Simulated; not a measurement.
# Calculated records

```json
{"subject": "Monolayer Bi2TeSe2: surface electronic structure", "lattice_ang": [[4.2436, 0.0, 0.0], [-2.1218, 3.6751, 0.0], [0.0, 0.0, 22.1014]], "atoms": [["Se", 0.3333, 0.6667, 0.6528], ["Bi", 0.0, 0.0, 0.5873], ["Se", 0.6667, 0.3333, 0.5062], ["Bi", 0.3333, 0.6667, 0.4262], ["Te", 0.0, 0.0, 0.3474]], "method": "DFT, LDA, plane-wave PAW, default files, scalar-relativistic", "program": "unnamed code", "settings_of_one_run": "cutoff 420 eV, 6×6×1 k-mesh, Fermi-Dirac occupations, smearing width 0.02 eV, photon energies (21.2, 100, 1486.7, 8047.8) eV, gaussian fwhm 0.1 eV, lorentzian fwhm at zero 0.05 eV, lorentzian slope 0.08 eV per eV, sample temperature 300 K, light unpolarised, analyser angle 54.7 deg from the beam (unpolarised) or the polarisation (linear), emission gaussian fwhm 0.3 eV, emission angle 75 deg from the normal, DOS method Gaussian, spectral half width 0.15 eV, supercell matrix ([1, 0, 0], [0, 1, 0], [0, 0, 1]), paw, dipole on", "cost": "4 runs, 4.7 min in all on 2 threads of Arm Neoverse V1, shared host (the runs of this entry)", "notes": "The program’s warnings: gradients without spin orbit and xc potential rough in thin density. At 1486.7 eV the valence spectrum has its highest listed peaks within 13 eV at 0.1 eV (Se 4p), 0.5 eV (Se 4p), 2.1 eV (Se 4p), 2.9 eV (Se 4p) and 12.0 eV (Se 4s), and the deeper Bi 5d line at 22.3 eV is higher still (without the spin–orbit splitting that a measurement shows). Spin–orbit coupling is left out, which matters for the heavy atoms here. The affinity uses the Kohn–Sham gap, which is too small, so the true affinity is lower and the true ionisation potential usually higher.", "results": {"ionisation_potential": "6.22 eV (upper face; lower face 5.73 eV)", "electron_affinity_kohn_sham": "5.63 eV (slab's lowest empty level against the upper vacuum)"}}
```

[Logs are printed without paths, hosts, clocks, repeated set-up lines and the standing remarks that a program may print on its own settings, such as how far it seeks lower states.]

[Hosts, paths, dates, database ids (printed as entryN), source tags and the programs' standing remarks are cut or masked in the printed files.]

[Maps of the electrostatic potential energy from the program leave out the sawtooth potential of an applied field or a dipole correction, so their vacuum need not be flat; work functions include it.]
